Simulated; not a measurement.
## InP (F-43m): optical mode 2 T2, singlet against strain, fitted and tested on a withheld row

The database entry behind the starting cell differs from later determinations by our own check (0.1 to 0.3 % short, probably kX units), so it need not match the best structure at ambient conditions.

System: InP (F-43m), 1 P and 1 In in the cell. From the study “InP (F-43m): modes against biaxial strain in the (111) plane”.

Method: DFT r2SCAN, scalar-relativistic, plane waves, PAW; PAW set soft_1. Settings shared by all rows: cutoff 500 eV. 3 further members of the series met a limit of time or did not converge and are missing. With the field response the log warns that the k mesh is coarse for the force constants too, so the frequencies are to be taken as unconverged. These are harmonic frequencies at zero temperature: anharmonic shifts, linewidths and thermal expansion are left out. The PAW files were made for PBE; the program adapts parts of them to the functional of the run, but their partial waves stay those of PBE, an approximation that was not tested in this session. Only the zone centre was solved, so an instability at another wavevector cannot show here.

Without the LO-TO term; optical modes are counted from below at rest and tracked from member to member by their patterns, and modes that stay within 0.3 cm⁻¹ of each other stand once; labels, where given, are those at rest; the edges not held and the atoms are relaxed in each cell.

The table, with one value held back:

```tsv
strain (%)	optical mode 2 T2, singlet (cm⁻¹)
-2	303.93
-1	299.53
0	295.94
1	?
2	290.30
3	288.27
```

In doubt: the program warns that the response may not be converged on this k-mesh (in some of the runs), which bears on the force constants and all frequencies.

Fit the rows given and predict the optical mode 2 T2, singlet at strain = 1 %.

**Law.** A mode that keeps its pattern shifts smoothly with strain, linearly at first; a parabola holds the slope and its change. In symbols, ω = c0 + c1 x + c2 x², x in %, with optical mode 2 T2, singlet in cm⁻¹.

**Fit.** Least squares on 5 rows gives c0 = 295.914, c1 = -3.4079 and c2 = 0.28976.

```tsv
strain (%)	computed	fit	computed − fit
-2	303.93	303.889	0.041
-1	299.53	299.612	-0.082
0	295.94	295.914	0.026
2	290.30	290.257	0.043
3	288.27	288.298	-0.028
```

At zero strain the mode shifts by -3.41 cm⁻¹, or -1.15 %, for each percent of strain.

**Prediction.** At strain = 1 % the law predicts 292.796 cm⁻¹. The computed value is 292.85 cm⁻¹, 0.054 above the prediction (under 0.1 % of it). The row lies between fitted rows, so this is an interpolation. The miss is about equal to the rms residual of the fit, 0.048.

Measured cost of this study's runs, whether or not they are used above (r2SCAN, InP, 2 atoms, cutoff 500 eV), all on 4 threads of Arm Neoverse N1, shared host:

| run | k-mesh | runs | wall time |
| --- | --- | --- | --- |
| cell relaxation | 8×8×8 | 1 | 11 s |
| cell relaxation | 12×12×12 | 6 | 13 to 67 s each |
| DFPT phonons | 12×12×12 | 6 | 3.6 to 5.4 min each |

[Logs are printed without paths, hosts, clocks, repeated set-up lines and the standing remarks that a program may print on its own settings, such as how far it seeks lower states.]

[Hosts, paths, dates, database ids (printed as entryN), source tags and the programs' standing remarks are cut or masked in the printed files.]
